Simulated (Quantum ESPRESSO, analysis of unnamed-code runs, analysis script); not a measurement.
Entries from a set of simulations; values are calculated unless marked as measured.

**Mg_Al in AlP (F-43m): levels and formation energies (Quantum ESPRESSO)**

The cell holds 54 atoms: 26 Al, 27 P and 1 Mg. Cell: a = 11.598 Å, b = 11.598 Å, c = 11.598 Å, α = 60.0°, β = 60.0°, γ = 60.0°. It derives from AlP (space group F-43m). Nearest the centre at fractional (0.333, 0.667, 0.667): Mg35 at 0.02 Å, P34 at 2.47 Å, P30 at 2.47 Å, P36 at 2.48 Å, P18 at 2.53 Å, Al47 at 3.86 Å, Al53 at 3.86 Å, Al51 at 3.86 Å.

```yaml
method: Quantum ESPRESSO plane-wave DFT, PBEsol, GBRV 1.5 PBEsol potentials; relaxation of all atoms of a defect supercell (and 4 further levels or steps)
program: Quantum ESPRESSO 7.5 and analysis script
settings_of_one_run: k points one point (1/4, 1/4, 1/4), cutoff 544.228 eV, 116 bands, valence P: 5.0, Al: 3.0, Mg: 10.0 e, potential kinds P: us, Al: us, Mg: us, pp set GBRV 1.5 PBEsol, ecut scale 0.9, cell from relaxed with Quantum ESPRESSO at this level in an earlier run
cost: 6 runs, 62 min in all on 4 MPI ranks of Arm Neoverse V1, shared host (the runs of this entry)
notes: The program’s warnings: SCF correction compared to forces is large, negative rho and the system is metallic, specify occupations. Keep in mind: PBEsol makes the gap too small and tends to spread out bound carriers; force components of up to 0.19 eV/Å remain in a run at the final settings.
gap_of_the_host: 1.45 eV
formation_energy_at_charge_minus_1_fermi_level_at_the_valence_top_the_exchanged_atoms_from_their_elements: 1.59 eV
```

With Quantum ESPRESSO, Mg_Al has (0/−1) at 0.15 eV from the valence top, in doubt (see the remarks), in a gap of 1.45 eV (charges −1 to 0 were run). The largest correction, 0.173 eV at charge −1, is 0.186 eV from the point charge and -0.013 eV from the shift.

[Logs are printed without paths, hosts, clocks, repeated set-up lines and the standing remarks that a program may print on its own settings, such as how far it seeks lower states.]

[Hosts, paths, dates, database ids (printed as entryN), source tags and the programs' standing remarks are cut or masked in the printed files.]
